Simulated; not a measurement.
**Charge state 0 of V_S in CdS (P6_3mc)**

Wanted: the geometry of V_S at charge 0 in CdS (P6_3mc), and the states that it brings. We take a cell of 72 host atoms with 1 S taken out.

Method: plane-wave PAW DFT, r2SCAN; relaxation and single points of a defect supercell.

**1. Set-up**

The cell holds 71 atoms: 36 Cd and 35 S. Its edges and angles: a = 12.492 Å, b = 12.492 Å, c = 13.535 Å, α = 90.0°, β = 90.0°, γ = 120.0°. It derives from CdS (space group P6_3mc). Nearest the centre at fractional (0.556, 0.444, 0.438): Cd61 at 2.54 Å, Cd30 at 2.54 Å, Cd37 at 2.54 Å, Cd33 at 2.55 Å, S63 at 4.15 Å, S32 at 4.15 Å, S59 at 4.15 Å, S28 at 4.15 Å.

Structure file:

```xyz
71
Lattice="12.4917 0.0000 0.0000 -6.2458 10.8181 0.0000 0.0000 0.0000 13.5350" Properties=species:S:1:pos:R:3 pbc="T T T"
Cd    2.0819    1.2020    3.3845
Cd    0.0000    2.4040    0.0007
S     2.0819    1.2020    5.9344
S     0.0000    2.4040    2.5506
Cd    2.0819    1.2020   10.1520
Cd    0.0000    2.4040    6.7682
S     2.0819    1.2020   12.7019
S     0.0000    2.4040    9.3181
Cd    0.0000    4.8080    3.3845
Cd   -2.0819    6.0101    0.0007
S     0.0000    4.8080    5.9344
S    -2.0819    6.0101    2.5506
Cd    0.0000    4.8080   10.1520
Cd   -2.0819    6.0101    6.7682
S     0.0000    4.8080   12.7019
S    -2.0819    6.0101    9.3181
Cd   -2.0819    8.4141    3.3845
Cd   -4.1639    9.6161    0.0007
S    -2.0819    8.4141    5.9344
S    -4.1639    9.6161    2.5506
Cd   -2.0819    8.4141   10.1520
Cd   -4.1639    9.6161    6.7682
S    -2.0819    8.4141   12.7019
S    -4.1639    9.6161    9.3181
Cd    6.2458    1.2020    3.3845
Cd    4.1639    2.4040    0.0007
S     6.2458    1.2020    5.9344
S     4.1639    2.4040    2.5506
Cd    6.2458    1.2020   10.1520
Cd    4.1639    2.4040    6.7682
S     6.2458    1.2020   12.7019
S     4.1639    2.4040    9.3181
Cd    4.1639    4.8080    3.3845
Cd    2.0819    6.0101    0.0007
S     2.0819    6.0101    2.5506
Cd    4.1639    4.8080   10.1520
Cd    2.0819    6.0101    6.7682
S     4.1639    4.8080   12.7019
S     2.0819    6.0101    9.3181
Cd    2.0819    8.4141    3.3845
Cd    0.0000    9.6161    0.0007
S     2.0819    8.4141    5.9344
S     0.0000    9.6161    2.5506
Cd    2.0819    8.4141   10.1520
Cd    0.0000    9.6161    6.7682
S     2.0819    8.4141   12.7019
S     0.0000    9.6161    9.3181
Cd   10.4097    1.2020    3.3845
Cd    8.3278    2.4040    0.0007
S    10.4097    1.2020    5.9344
S     8.3278    2.4040    2.5506
Cd   10.4097    1.2020   10.1520
Cd    8.3278    2.4040    6.7682
S    10.4097    1.2020   12.7019
S     8.3278    2.4040    9.3181
Cd    8.3278    4.8080    3.3845
Cd    6.2458    6.0101    0.0007
S     8.3278    4.8080    5.9344
S     6.2458    6.0101    2.5506
Cd    8.3278    4.8080   10.1520
Cd    6.2458    6.0101    6.7682
S     8.3278    4.8080   12.7019
S     6.2458    6.0101    9.3181
Cd    6.2458    8.4141    3.3845
Cd    4.1639    9.6161    0.0007
S     6.2458    8.4141    5.9344
S     4.1639    9.6161    2.5506
Cd    6.2458    8.4141   10.1520
Cd    4.1639    9.6161    6.7682
S     6.2458    8.4141   12.7019
S     4.1639    9.6161    9.3181
```

Screening for the image-charge correction: ε∞ = (6.29, 6.29, 6.38), ε0 = (9.82, 9.82, 10.49), computed on the host (DFPT, PBEsol, on the r2SCAN cell), and a cell off the functional's own equilibrium shifts the ionic part.

The cell's shortest repeat is 12.5 Å.

**2. Relaxing the atoms, r2SCAN**

Random displacements of about 0.05 Å break the site symmetry at the start, so that the relaxation can reach a distorted minimum if there is one. Forces are taken at one point at (¼, ¼, ¼).

The input, q0.relax/input.yaml:

```yaml
crystal:
  lattice:
    - [4.16389211, -3.0e-08, 0.0]
    - [-2.08194603, 3.60603636, 0.0]
    - [0.0, 0.0, 6.76750658]
  atoms:
    - { symbol: Cd, position: [0.66666667, 0.33333333, 0.50010523] }
    - { symbol: Cd, position: [0.33333333, 0.66666667, 0.00010523] }
    - { symbol: S, position: [0.66666667, 0.33333333, 0.87689477] }
    - { symbol: S, position: [0.33333333, 0.66666667, 0.37689477] }
  supercell: [3, 3, 2]
  defects: [{ vacancy: 34 }]
basis:
  ecutwfc: 500
  xc_grid: 2
hamiltonian:
  xc: r2scan
  pseudopotentials: { kind: paw, paw: { folder: soft_1 } }
kpoints:
  mp_grid: { grid: [1, 1, 1], shift: [0.25, 0.25, 0.25] }
scf:
  occupations: { method: fixed }
  max_iter: 60
output:
  forces: true
  charged_corrections: { epsilon: [6.29, 6.29, 6.38], static_epsilon: [9.82, 9.82, 10.49] }
relax:
  f_tol: 0.02
  max_steps: 80
  random_displacement: { amplitude: 0.05, seed: 8465 }
checkpoint:
  write: "../q0.relax.run"
  compress: false
  write_wavefunctions: true
  write_every: 100000
```

Run with:

```bash
> dft run input.yaml --threads 6 --pin off --max-ram 37683MiB --backend cuda --events-out ev --progress --plain --runs-dir out
```

Numbers of over 12 decimals in the logs are rounded to 6 here.

The program printed:

```text
[... repeated set-up lines and file paths are left out, and long positions are rounded to six places ...]
Engine: dft, x86_64-unknown-linux-gnu
Pseudopotentials: kind: paw
Pseudopotential: Cd, paw, valence charge 20, recommended cutoff 500 eV (meta_gga), soft_1/Cd.paw
Pseudopotential: S, paw, valence charge 6, recommended cutoff 500 eV (meta_gga), soft_1/S.paw
Functional definition: r2SCAN
  parameter k0 = 0.174
  parameter k1 = 0.065
  parameter a1 = 4.9479
  exchange = r2scan_x(k0 = k0, k1 = k1, a1 = a1)
  correlation = r2scan_c
device memory: the entry about to start is reckoned to put 8.6 GiB on a device that reports 78.6 GiB free
GPU FFT provider: cuFFT
GPU libraries: cuBLAS 13.8.2, cuFFT 12.4.0, cuSOLVER 12.3.4
Crystal: 71 atoms, lattice volume = 1829.072 Å³
Basis set: ecut = 500 eV, 46549 PW (Γ), exchange–correlation on 192×192×200 points (8 copies of the dense FFT grid, shifted against one another)
Bands: 558, of which v1, the nominal top of the filled ones, is band 465 counted from 1 (464 counted from 0)
Symmetry: 1 space group operations
k-points: 1
Non-local potential: Cd, projectors of the file, l = 0: 3, l = 1: 2, l = 2: 2, l = 3: 1
Non-local potential: S, projectors of the file, l = 0: 2, l = 1: 2, l = 2: 1
PAW form: soft (Blöchl's): semilocal exchange-correlation on the pseudo side does not see the compensation charge
PAW frozen core: Cd, regenerated for the run's functional (the file was generated under x = pbe(κ = 0.804, μ = 0.219515), c = pbe(β = 0.066725))
PAW frozen core: S, regenerated for the run's functional (the file was generated under x = pbe(κ = 0.804, μ = 0.219515), c = pbe(β = 0.066725))
PAW one-centre angular grid: Cd, 590 points (default); XC on 160 Gauss nodes
PAW one-centre angular grid: S, 302 points (default); XC on 160 Gauss nodes
Initial density: superposition of atomic densities (chi_scale 0.1, normalization cell, long waves kept (reshape's long-wave potential 0.18 eV rms))
Initial wavefunctions: pseudopotential atomic-orbital guess
GPU buffer pool allocated for 921600 grid points (all kernels)
GPU transforms: local potential and band sums: pruned to the plane-wave sphere, on 96×96×100
Functional: x = r2scan, c = r2scan; τ floored in thin density (d = 2e-4 eV/Å³)
iter 1 solved again at ethr=1.49e-3 eV; its pass at ethr=3.10e-3 eV (dr2=1.39e1 eV) is discarded
SCF iter   1: F=—  HF=-329414.295409 eV  |F-HF|=—  |Δ(HF+E_count)|=         —  Δρ=3.05e-2  dr2=1.38e1  dr2_τ=5.56e-1  ethr=1.49e-3  ⟨swp⟩=1.0  Hψ=2218  notcnv=0  defer=89
preconditioner: auto → Resta (q_TF=auto, 2.437 Å⁻¹)  ε∞=4.3  [insulator: Δε(μ)=1.313 eV  Ē_g=12.170 eV  n_scr=442 (ndim 8)  ℏωp=22.0 eV  f_vac=0.085  ε∞_Penn≈4.3]
SCF iter   2: F=—  HF=-329413.974610 eV  |F-HF|=—  |Δ(HF+E_count)|=   3.21e-1  Δρ=1.55e-2  dr2=3.57e0  dr2_τ=3.13e-1  ethr=1.49e-3  ⟨swp⟩=3.0  Hψ=759  notcnv=0  defer=91
SCF iter   3: F=—  HF=-329414.809916 eV  |F-HF|=—  |Δ(HF+E_count)|=   8.35e-1  Δρ=4.91e-3  dr2=4.10e-1  dr2_τ=8.27e-3  ethr=3.84e-4  ⟨swp⟩=3.0  Hψ=789  notcnv=0  defer=91
SCF iter   4: F=—  HF=-329414.875343 eV  |F-HF|=—  |Δ(HF+E_count)|=   6.54e-2  Δρ=9.64e-4  dr2=2.03e-2  dr2_τ=1.03e-3  ethr=4.41e-5  ⟨swp⟩=3.0  Hψ=794  notcnv=0  defer=91
SCF iter   5: F=—  HF=-329414.848838 eV  |F-HF|=—  |Δ(HF+E_count)|=   2.65e-2  Δρ=2.68e-4  dr2=1.91e-3  dr2_τ=1.01e-4  ethr=2.19e-6  ⟨swp⟩=3.0  Hψ=943  notcnv=0  defer=91
SCF iter   6: F=—  HF=-329414.875762 eV  |F-HF|=—  |Δ(HF+E_count)|=   2.69e-2  Δρ=5.80e-5  dr2=7.98e-5  dr2_τ=5.08e-6  ethr=2.06e-7  ⟨swp⟩=2.0  Hψ=759  notcnv=0  defer=91
SCF iter   7: F=-329414.875798 eV  HF=-329414.875800 eV  |F-HF|=1.77e-6  |Δ(HF+E_count)|=   3.73e-5  Δρ=2.06e-5  dr2=8.13e-6  dr2_τ=6.82e-7  ethr=1.08e-9  ⟨swp⟩=5.0  Hψ=1814  notcnv=0
SCF 1 converged in 7 iterations: F = -329414.875798 eV  dr2 = 8.13e-6
  greatest PAW one-centre occupation: 1.002 electrons in one spin orbital (limit 2), on the Cd atom at site 32 (counted from 0), in its partial waves of l = 0
relax step   1: F+E_penalty+E_count = -329414.87579794 eV  Δ(F+E_penalty+E_count) = +0.000e0 eV  max|allowed force component| = 6.702e-1 eV/Å  Δτ_max = 0.0000 Å  (7 SCF iters, dr2 threshold 1.00e-5 eV, accepted)
[... the SCF cycles and remarks between the steps are left out from here to the last step ...]
relax step   2: F+E_penalty+E_count = -329415.75244696 eV  Δ(F+E_penalty+E_count) = -8.766e-1 eV  max|allowed force component| = 3.531e-1 eV/Å  Δτ_max = 0.1998 Å  (6 SCF iters, dr2 threshold 2.81e-5 eV, accepted)
relax step   3: F+E_penalty+E_count = -329415.99346817 eV  Δ(F+E_penalty+E_count) = -2.410e-1 eV  max|allowed force component| = 1.144e-1 eV/Å  Δτ_max = 0.1950 Å  (7 SCF iters, dr2 threshold 7.79e-6 eV, accepted)
relax step   4: F+E_penalty+E_count = -329416.02438652 eV  Δ(F+E_penalty+E_count) = -3.092e-2 eV  max|allowed force component| = 7.696e-2 eV/Å  Δτ_max = 0.1267 Å  (7 SCF iters, dr2 threshold 1.38e-6 eV, accepted)
relax step   5: F+E_penalty+E_count = -329416.03508463 eV  Δ(F+E_penalty+E_count) = -1.070e-2 eV  max|allowed force component| = 6.857e-2 eV/Å  Δτ_max = 0.1017 Å  (7 SCF iters, dr2 threshold 6.22e-7 eV, accepted)
relax step   6: F+E_penalty+E_count = -329416.04160649 eV  Δ(F+E_penalty+E_count) = -6.522e-3 eV  max|allowed force component| = 1.739e-2 eV/Å  Δτ_max = 0.0610 Å  (7 SCF iters, dr2 threshold 2.13e-6 eV, accepted)
iter 1 solved again at ethr=1.99e-11 eV; its pass at ethr=3.10e-3 eV (dr2=1.85e-7 eV) is discarded
SCF iter   1: F=—  HF=-329416.041606 eV  |F-HF|=—  |Δ(HF+E_count)|=         —  Δρ=2.20e-6  dr2=1.85e-7  dr2_τ=6.61e-9  ethr=1.99e-11  ⟨swp⟩=3.0  Hψ=1921  notcnv=0  defer=89
SCF iter   2: F=-329416.041606 eV  HF=-329416.041606 eV  |F-HF|=1.59e-8  |Δ(HF+E_count)|=   1.90e-8  Δρ=1.36e-6  dr2=7.07e-8  dr2_τ=1.11e-9  ethr=1.08e-11  ⟨swp⟩=2.0  Hψ=1782  notcnv=0
SCF 7 converged in 2 iterations: F = -329416.041606 eV  dr2 = 7.07e-8
relax step   7: F+E_penalty+E_count = -329416.04160645 eV  Δ(F+E_penalty+E_count) = +3.650e-8 eV  max|allowed force component| = 1.740e-2 eV/Å  Δτ_max = 0.0000 Å  (2 SCF iters, accepted)
NSCF: frozen V_eff on 1 k-points
the band table was solved once a step of the walk had ended and its energy, with any forces and stress, was formed, with the checks that follow a solve (2634 applications of the Hamiltonian). They found nothing against the state; [...]
iter 1 solved again at ethr=7.61e-12 eV; its pass at ethr=3.10e-3 eV (dr2=7.07e-8 eV) is discarded
SCF iter   1: F=—  HF=-329416.041606 eV  |F-HF|=—  |Δ(HF+E_count)|=         —  Δρ=1.36e-6  dr2=7.07e-8  dr2_τ=1.11e-9  ethr=7.61e-12  ⟨swp⟩=2.0  Hψ=2014  notcnv=0
SCF iter   2: F=-329416.041606 eV  HF=-329416.041606 eV  |F-HF|=9.31e-9  |Δ(HF+E_count)|=   1.61e-8  Δρ=9.15e-7  dr2=3.32e-8  dr2_τ=3.05e-10  ethr=7.60e-12  ⟨swp⟩=3.0  Hψ=1313  notcnv=0
SCF 8 converged in 2 iterations: F = -329416.041606 eV  dr2 = 3.32e-8
NSCF: frozen V_eff on 1 k-points
the band table was solved once a step of the walk had ended and its energy, with any forces and stress, was formed, with the checks that follow a solve (2022 applications of the Hamiltonian). They found nothing against the state; [...]
SCF converged after 2 iterations
Free energy (F): -329416.041606 eV
Harris-Foulkes:  -329416.041606 eV  (|F-HF|=9.31e-9)
Internal energy: -329416.041606 eV  (E = F + TS)
E sigma→0 (E₀):  -329416.041606 eV
Fermi energy:    6.124060 eV
--- Per-component energies (eV) ---
  E_band       = -19576.039064
  E_kinetic    = 19520.645583
  E_local      = -147149.137209  (includes V_loc(G=0)·N_el)
  E_nonlocal   = 5576.703486
  E_hartree    = 66953.405347
  E_xc         = -8271.829821
  E_vxc        = -10892.355177  (∫ρ·V_xc dr)
  E_paw        = -169987.270859  (= ΣΔE_a)
  E_vpaw       = -21220.554495  (= ΣTr[D̂ρ^β])
  E_aug_tail   = 0.000357  (compensation charges beyond the density's cutoff)
  E_vtau       = 681.849610  (kinetic-family band-sum trace: ∫τ·v_τ [+ j·A + Jᵃ·Aᵃ] dr)
  E_ewald      = -96034.385125
  E_core_change = -24.173366  (= ΣΔE_core)
  E_smearing   = -0.000000  (= −TS)
  E_closure    = 0.000000  (closes the sum)
  Σ components = -329416.041606   (vs F -329416.041606, Δ=0.00e0)
--- Forces (eV/Å), atoms counted from 1 ---
  atom   1  Cd    -0.00016505     0.00435054    -0.00068010
  atom   2  Cd     0.00201637    -0.00049276     0.00173826
  [... 25 atoms left out ...]
  atom  28  S      0.00092708    -0.01740188    -0.00937385
  [... 1 atom left out ...]
  atom  30  Cd     0.00188467    -0.00039454     0.01126832
  [... 1 atom left out ...]
  atom  32  S     -0.00018684    -0.00467800    -0.00507274
  atom  33  Cd    -0.00138965    -0.00136069     0.00803339
  [... 1 atom left out ...]
  atom  35  S     -0.01294272     0.00974483    -0.00828848
  [... 1 atom left out ...]
  atom  37  Cd     0.00504431    -0.00693818     0.00784533
  [... 1 atom left out ...]
  atom  39  S     -0.00641296     0.00136512     0.00170923
  [... 19 atoms left out ...]
  atom  59  S      0.01029658     0.00730095    -0.00653705
  [... 1 atom left out ...]
  atom  61  Cd     0.00298073     0.00153810     0.01187417
  [... 1 atom left out ...]
  atom  63  S      0.00055001    -0.00099136    -0.00349755
  [... 8 atoms left out ...]
  max |Σ_I F_I| component: 4.90e-3 eV/Å
--- Band table (eV) ---
  k-point 0: bands = ["-98.1965", "-98.1872", "-98.1681", "-98.1277", [... 550 left out ...] "13.6701", "13.6958", "13.7224", "13.7442"]
--- Relaxed structure (7 steps of the walk, 7 accepted, 0 SCFs on fresh bases) ---
  F+E_penalty+E_count = -329416.04160645 eV   max|allowed force component| = 1.740e-2 eV/Å
  atoms:
    - { symbol: Cd, position: [0.224124, 0.110853, 0.250533] }
    - { symbol: Cd, position: [0.112520, 0.223134, -0.002344] }
    [... 25 atoms left out ...]
    - { symbol: S, position: [0.450833, 0.233361, 0.199291] }
    [... 1 atom left out ...]
    - { symbol: Cd, position: [0.460159, 0.252416, 0.487164] }
    [... 1 atom left out ...]
    - { symbol: S, position: [0.448216, 0.228290, 0.678579] }
    - { symbol: Cd, position: [0.555564, 0.443926, 0.298272] }
    [... 1 atom left out ...]
    - { symbol: S, position: [0.450346, 0.549748, 0.198790] }
    [... 1 atom left out ...]
    - { symbol: Cd, position: [0.458920, 0.540915, 0.486991] }
    [... 1 atom left out ...]
    - { symbol: S, position: [0.447539, 0.552329, 0.678731] }
    [... 19 atoms left out ...]
    - { symbol: S, position: [0.766321, 0.548716, 0.199470] }
    [... 1 atom left out ...]
    - { symbol: Cd, position: [0.749204, 0.540334, 0.487752] }
    [... 1 atom left out ...]
    - { symbol: S, position: [0.771679, 0.551760, 0.679020] }
    [... 8 atoms left out ...]
```

Run time: 17 s. Hardware: 1 × NVIDIA H100 80GB HBM3 with 6 threads of AMD EPYC 7R13 (Zen 3), shared host; peak memory 3 GiB; 22 s of CPU time.

The steps of the relaxation:

```
step  energy less that of the first step (eV)  largest force component (eV/Å)
   1                                   0.0000                          0.6702
   2                                  -0.8766                          0.3531
   3                                  -1.1177                          0.1144
   4                                  -1.1486                          0.0770
   5                                  -1.1593                          0.0686
   6                                  -1.1658                          0.0174
   7                                  -1.1658                          0.0174
```

The atoms that moved most (Å, from the sites as typed, ahead of the random displacement, the mean shift of all atoms taken out):

```
atom      dx      dy      dz  length
Cd33  -0.002  -0.002   0.655   0.655
Cd30   0.003   0.330  -0.172   0.373
Cd37   0.267  -0.155  -0.175   0.355
Cd61  -0.267  -0.161  -0.164   0.352
 S59  -0.105  -0.070   0.151   0.197
 S28   0.005   0.124   0.149   0.194
 S35   0.105  -0.059   0.142   0.186
 S32   0.004   0.069  -0.131   0.149
```

The largest force component ends at 0.0174 eV/Å, within the tolerance of 0.02 eV/Å. The energy fell by 1.17 eV, counted from the randomly displaced start.

Neighbours of the ideal centre at the end:

```
atom  distance (Å)
Cd33         1.897
Cd30         2.180
Cd37         2.190
Cd61         2.199
 S59         3.957
 S28         3.961
 S35         3.963
 S32         4.004
 S39         4.004
 S63         4.009
```

(Part 1 of 2 ends here.)

[Logs are printed without paths, hosts, clocks, repeated set-up lines and the standing remarks that a program may print on its own settings, such as how far it seeks lower states.]

[Hosts, paths, dates, database ids (printed as entryN), source tags and the programs' standing remarks are cut or masked in the printed files.]

[A defect's name tells the site on which it was built; relaxed atoms can leave that site.]

[For some hosts the program warned that the k-mesh of the response run may be too coarse for force constants and the static dielectric constant; such warnings are not shown here.]
